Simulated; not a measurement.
# From PBEsol to G0W0: PdS2 (layers cut from the bulk crystal), part 2 of 2

Wanted: the gap of PdS2 (layers cut from the bulk crystal) with a many-body correction, and the time that it takes.

PBEsol, then G0W0 on it, plane waves, PAW. Known limits of the many-body steps: finite bands, screening cutoff and k mesh; no spin-orbit coupling in G0W0; no spin polarisation; screening cutoff under 40 eV in some runs; crude mesh.

So far. Step 3 (The PBEsol band structure): Over mesh and path the gap is 0.623 eV, from k = Γ to k = (0.400, 0.500, 0.000). The least direct gap found is 1.165 eV, at k = (0.300, 0.000, 0.000).

## 4. One-shot GW

G0W0 replaces the xc potential by a self-energy built once from the orbitals of the start. Levels are corrected in the window of bands that the input names, at points of the mesh.

This step: G0W0 on PBEsol, plane waves, PAW.

File input.yaml:

```yaml
crystal:
  lattice:
    - [5.3959831651, 0.0, 0.0]
    - [0.0, 5.4861408946, 0.0]
    - [0.0, 0.0, 32.8]
  atoms:
    - { symbol: S, position: [0.3947201669, 0.8880918324, 0.4267730132] }
    - { symbol: S, position: [0.1052798331, 0.3880918324, 0.4267730132] }
    - { symbol: Pd, position: [0.4953912482, 0.5017520387, 0.4485558167] }
    - { symbol: Pd, position: [0.0046087518, 0.0017520387, 0.4485558167] }
    - { symbol: S, position: [0.6043545363, 0.1101561289, 0.4655518103] }
    - { symbol: S, position: [0.8956454637, 0.6101561289, 0.4655518103] }
    - { symbol: S, position: [0.1043545363, 0.1101561289, 0.5344481897] }
    - { symbol: S, position: [0.3956454637, 0.6101561289, 0.5344481897] }
    - { symbol: Pd, position: [0.5046087518, 0.0017520387, 0.5514441833] }
    - { symbol: Pd, position: [-0.0046087518, 0.5017520387, 0.5514441833] }
    - { symbol: S, position: [0.6052798331, 0.3880918324, 0.5732269868] }
    - { symbol: S, position: [0.8947201669, 0.8880918324, 0.5732269868] }
  periodic: [true, true, false]
kpoints:
  mp_grid: { grid: [2, 2, 1] }
hamiltonian:
  xc: pbesol
scf:
  occupations: { method: fixed }
  convergence: { dr2_threshold: 1.0e-10 }
gw:
  n_empty_bands: 779
  ecut_chi: 50.0
  qp_bands: [v4, c4]
  qp_kpoints: band_edges
  screening: { model: contour_deformation }
```

On the command line:

```console
> dft run input.yaml --threads 4 --pin off --max-ram 17510MiB --backend cpu --events-out ev --progress --plain --runs-dir out
```

Numbers of over 12 decimals in the logs are rounded to 6 here.

What it wrote:

```text
[...]
Crystal: 12 atoms, lattice volume = 970.982 Å³
Basis set: ecut = 420 eV, 18917 PW (Γ)
Bands: 72, of which v1, the nominal top of the filled ones, is band 60 counted from 1 (59 counted from 0)
Symmetry: 4 space group operations
[...]
k-points: 4
[...]
SCF iter   1: F=—  HF=-34709.177928 eV  |F-HF|=—  |Δ(HF+E_count)|=         —  Δρ=4.60e-3  dr2=1.91e-1  ethr=1.77e-3  ⟨swp⟩=7.5  Hψ=1563  notcnv=0  defer=36
[...]
SCF iter  11: F=-34709.134425 eV  HF=-34709.134425 eV  |F-HF|=5.53e-10  |Δ(HF+E_count)|=  4.95e-10  Δρ=5.60e-8  dr2=3.07e-11  ethr=1.00e-12  ⟨swp⟩=28.0  Hψ=1768  notcnv=0
SCF 1 converged in 11 iterations: F = -34709.134425 eV  dr2 = 3.07e-11
[...]
G₀W₀ screening: q 1/4
[... further progress lines ...]
SCF converged after 11 iterations
Free energy (F): -34709.134425 eV
[...]
Internal energy: -34709.134425 eV  (E = F + TS)
E sigma→0 (E₀):  -34709.134425 eV
Fermi energy:    -5.120138 eV
[...]
--- Band table (eV) ---
  k-point 0: bands = [... 56 lower, -6.4497, -6.1057, -6.0521, -5.1201, -3.7246, -3.7090, -3.4959, -3.1236, ... 8 higher]
  k-point 1: bands = [... 56 lower, -5.8963, -5.8963, -5.7452, -5.7452, -3.9374, -3.9374, -3.9177, -3.9177, ... 8 higher]
  k-point 2: bands = [... 56 lower, -5.8468, -5.8468, -5.5791, -5.5791, -4.1132, -4.1132, -4.0111, -4.0111, ... 8 higher]
  k-point 3: bands = [... 56 lower, -6.1225, -6.1225, -6.1225, -6.1225, -4.4825, -4.4825, -4.4825, -4.4825, ... 8 higher]
  ° read free of the cell's end (the report's vacuum.weakly_bound_levels)
--- G₀W₀: contour deformation, 7 samples at zero and on the imaginary axis and 1 off it, 4 q-points, 779 empty bands' worth ---
  eigenvalues of the whole cell's RPA ε∞ on this k-mesh (on a slab, of 1 + 4πα/V) = 1.1854, 5.4613, 6.1228; static W/v taken at q = 0 is 0.373296
  bands read: the sum over 839 bands ends inside a degenerate multiplet in 3 slots, whose members it reads at an even weight; the widest, k=3: bands 837 to 840 (counted from 1) at 3/4 each
  gw.qp_kpoints: band_edges: 4 of 4 stored k-points solved, in 1 pass; an edge of the gap read off the rows below is read off those points alone
    ik  band        ε_KS         Σx   Σc(E_QP)       V_xc       Z   E_QP_lin       E_QP  E_QP is
     0    57     -6.4497   -25.6458     3.8456   -21.8901  0.6615    -6.3604    -6.3598  root
     0    58     -6.1057   -26.2637     3.5825   -22.8137  0.6795    -5.9741    -5.9733  root
     0    59     -6.0521   -27.0868     3.6481   -23.6006  0.6781    -5.8916    -5.8903  root
     0    60     -5.1201   -23.3665     2.9837   -20.4959  0.6948    -5.0076    -5.0071  root
     0    61     -3.7246   -17.3150    -2.8670   -20.8916  0.6958    -2.9757    -3.0150  root
     0    62     -3.7090   -18.9484    -2.6198   -22.2899  0.6934    -2.9488    -2.9873  root
     0    63     -3.4959    -9.8189    -4.2118   -14.7351  0.6969    -2.7633    -2.7915  root
     0    64     -3.1236   -11.3094    -3.8985   -15.8874  0.7016    -2.4199    -2.4441  root
     1    57     -5.8963   -23.8691     3.1969   -20.7857  0.6825    -5.7831    -5.7828  root
     1    58     -5.8963   -23.8691     3.1969   -20.7857  0.6825    -5.7831    -5.7828  root
     1    59     -5.7452   -22.4195     2.9502   -19.5521  0.6935    -5.6627    -5.6623  root
     1    60     -5.7452   -22.4195     2.9502   -19.5521  0.6935    -5.6627    -5.6623  root
     1    61     -3.9374   -16.1693    -3.2206   -20.1436  0.6918    -3.1520    -3.1837  root
     1    62     -3.9374   -16.1693    -3.2206   -20.1436  0.6918    -3.1520    -3.1837  root
     1    63     -3.9177   -17.3819    -3.1260   -21.2943  0.6894    -3.0970    -3.1313  root
     1    64     -3.9177   -17.3819    -3.1260   -21.2943  0.6894    -3.0970    -3.1313  root
     2    57     -5.8468   -23.7448     3.2100   -20.6279  0.6849    -5.7539    -5.7537  root
     2    58     -5.8468   -23.7448     3.2100   -20.6279  0.6849    -5.7539    -5.7537  root
     2    59     -5.5791   -23.5533     3.0385   -20.6370  0.6927    -5.4575    -5.4569  root
     2    60     -5.5791   -23.5533     3.0385   -20.6370  0.6927    -5.4575    -5.4569  root
     2    61     -4.1132   -15.9366    -3.1801   -19.8736  0.6958    -3.3213    -3.3564  root
     2    62     -4.1132   -15.9366    -3.1801   -19.8736  0.6958    -3.3213    -3.3564  root
     2    63     -4.0111   -15.6220    -3.1026   -19.4488  0.6945    -3.2553    -3.2870  root
     2    64     -4.0111   -15.6220    -3.1026   -19.4488  0.6945    -3.2553    -3.2870  root
     3    57     -6.1225   -22.7372     3.2364   -19.5618  0.6788    -6.0619    -6.0615  root
     3    58     -6.1225   -22.7372     3.2364   -19.5618  0.6788    -6.0619    -6.0615  root
     3    59     -6.1225   -22.7372     3.2364   -19.5618  0.6788    -6.0619    -6.0615  root
     3    60     -6.1225   -22.7372     3.2364   -19.5618  0.6788    -6.0619    -6.0615  root
     3    61     -4.4825   -19.6525    -2.8772   -23.4071  0.6926    -3.5606    -3.6051  root
     3    62     -4.4825   -19.6525    -2.8772   -23.4071  0.6926    -3.5606    -3.6051  root
     3    63     -4.4825   -19.6525    -2.8772   -23.4071  0.6926    -3.5606    -3.6051  root
     3    64     -4.4825   -19.6525    -2.8772   -23.4071  0.6926    -3.5606    -3.6051  root
```

Elapsed: 7.7 min, on 4 threads of Arm Neoverse V1, shared host; peak memory 12 GiB; 30 min of CPU time.

This step gave:

| Quantity | Value |
| --- | --- |
| bands summed | 839 |
| plane waves in the screening matrix | 753 |
| q-points in the mesh | 4 |
| G0W0 gap over the corrected points | 1.402 eV |
| k of the valence top | 0, 0, 0 |
| k of the conduction bottom | -0.5, -0.5, 0 |
| starting gap on the mesh | 0.6376 eV |
| Z at the valence top | 0.6948 |
| Z at the conduction bottom | 0.6926 |
| least direct G0W0 gap over the corrected points | 1.992 eV |

Over all 4 irreducible mesh points the G0W0 gap is 1.402 eV, from k = Γ to k = (-0.500, -0.500, 0.000). The PBEsol gap of this run on the mesh is 0.638 eV. The two states that bound the G0W0 gap lie that far apart at the start, so the correction of the gap is 1.402 − 0.638 = +0.764 eV. The start of this run differs from the step before in mesh (4×4×1 and 2×2×1).

Labels follow the order of the start: v1 is the top filled band, c1 the lowest empty one; levels that stay degenerate share a row, the window can cut a multiplet, doubted levels are not marked in this list, bands outside the window were not corrected, and the list may be a part of the corrected levels. Levels before and after the correction, in eV, zero at the valence-band top of each column:

```
           conduction bottom  valence top
Kohn-Sham               0.64         0.00
     G0W0               1.40         0.00
```

```
                         level  occupation  energy (eV)
Kohn-Sham                 Γ v3           2       -0.986
Kohn-Sham                 Γ v2           2       -0.932
Kohn-Sham                 Γ v1           2        0.000
Kohn-Sham                 Γ c1           0        1.396
Kohn-Sham                 Γ c2           0        1.411
Kohn-Sham                 Γ c3           0        1.624
Kohn-Sham  (-0.5 -0.5 0) v3-v1           2       -1.002
Kohn-Sham  (-0.5 -0.5 0) c1-c3           0        0.638
     G0W0                 Γ v3           2       -0.966
     G0W0                 Γ v2           2       -0.883
     G0W0                 Γ v1           2        0.000
     G0W0                 Γ c1           0        1.992
     G0W0                 Γ c2           0        2.020
     G0W0                 Γ c3           0        2.216
     G0W0  (-0.5 -0.5 0) v3-v1           2       -1.054
     G0W0  (-0.5 -0.5 0) c1-c3           0        1.402
```

The parts of the quasiparticle energy for the two states that bound the G0W0 gap, in eV on the run's own scale (QP = start + Σx + Σc − Vxc, with Σc at the quasiparticle energy):

```
             edge                        k  band   start       Σx      Σc      Vxc      Z      QP
      valence top                        Γ    60  −5.120  −23.366   2.984  −20.496  0.695  −5.007
conduction bottom  (-0.500, -0.500, 0.000)    61  −4.482  −19.652  −2.877  −23.407  0.693  −3.605
```

## 5. The runs together

Each gap is the least one over the points named; times are wall times on shared hosts, not benchmarks. A G0W0 time includes the run's own self-consistent start. Rows marked * are further runs, not shown as steps, whose inputs differ from the G0W0 step on the same start in the columns given; solver thresholds can differ too.

```
       level   mesh       files, cutoff  bands summed, screening                         points  gap (eV)  valence top        conduction bottom  least direct gap (eV)     time
      PBEsol  4×4×1  soft_2 PAW, 420 eV                        -                  mesh and path     0.623            Γ    (0.400, 0.500, 0.000)                  1.165     66 s
G0W0@PBEsol*  2×2×1  soft_2 PAW, 420 eV               386, 28 eV  all 4 irreducible mesh points     1.442            Γ  (-0.500, -0.500, 0.000)                  2.003    2 min
 G0W0@PBEsol  2×2×1  soft_2 PAW, 420 eV               839, 50 eV  all 4 irreducible mesh points     1.402            Γ  (-0.500, -0.500, 0.000)                  1.992  7.7 min
```

## 6. Summary of results

- PBEsol gap over mesh and path: 0.623 eV, from k = Γ to k = (0.400, 0.500, 0.000)
- G0W0@PBEsol gap over all 4 irreducible mesh points: 1.402 eV, from k = Γ to k = (-0.500, -0.500, 0.000)
- GW settings: 2×2×1 mesh, 779 empty bands, screening to 50 eV
- known limits: finite bands, screening cutoff and k mesh; no spin-orbit coupling in G0W0; no spin polarisation; screening cutoff under 40 eV in some runs; crude mesh

In words: Over all 4 irreducible mesh points the G0W0 gap is 1.402 eV, from k = Γ to k = (-0.500, -0.500, 0.000). The PBEsol gap of this run on the mesh is 0.638 eV. The two states that bound the G0W0 gap lie that far apart at the start, so the correction of the gap is 1.402 − 0.638 = +0.764 eV. The valence state moves by −5.007 − (−5.120) = +0.113 eV and the conduction state by −3.605 − (−4.482) = +0.877 eV, on the run's own scale; with 386 bands the edge states move by +0.272 and +1.076 eV, so the split between the edges depends on the bands and cutoff. Over mesh and path, PBEsol puts the conduction bottom at k = (0.400, 0.500, 0.000), where no G0W0 correction was computed. The G0W0 gap over the whole zone is therefore not known from this run; at its settings it can only be equal to or under the 1.402 eV found, and no correction is carried over from another point. For the start itself the gap is 0.623 eV over mesh and path and 0.638 eV on the mesh of the G0W0 run, in runs that differ in mesh (4×4×1 and 2×2×1). From 386 bands and 28 eV to 839 bands and 50 eV the gap moves by 1.402 − 1.442 = −0.040 eV; bands and screening cutoff rise together, so their parts are not told apart. Two runs can't test a law of convergence, so the limit is not known. The G0W0 runs are scalar-relativistic. The runs have no spin polarisation, and the cell holds Pd; whether a magnetic state lies lower is not shown here. Where d states form a band edge, one-shot GW is known to depend on its start; the orbital character of the edges was not analysed here. No pair of G0W0 runs that differ in the mesh alone is shown (2×2×1 is a supercell whose nearest images lie 11 Å apart), so the error from the mesh is not known here. G0W0 is shown with one set of atomic data (soft_2 PAW), so the error from the files is not known here. A screening cutoff under 40 eV is crude: G0W0@PBEsol with 386 bands at 28 eV. The 2×2×1 mesh is crude for this cell: the images of its supercell lie only 11 Å apart. Failed or unusable runs on PBEsol in this series, left out of the table: PBEsol+SOC (4×4×1 mesh, soft_2 PAW files, 420 eV) reached its time limit after 5.2 min.

[Paths, hosts, dates, memory and timing lines, banners, echoed tables and standing remarks are left out of the program output.]

[Logs are printed without paths, hosts, clocks, repeated set-up lines and the standing remarks that a program may print on its own settings, such as how far it seeks lower states.]

[Runs of the session that timed out or met a known fault of the program may be left out.]

[Cells called generated may have been cut or substituted from an entry of the Crystallography Open Database or the Materials Project.]

[Hosts, paths, dates, database ids (printed as entryN), source tags and the programs' standing remarks are cut or masked in the printed files.]
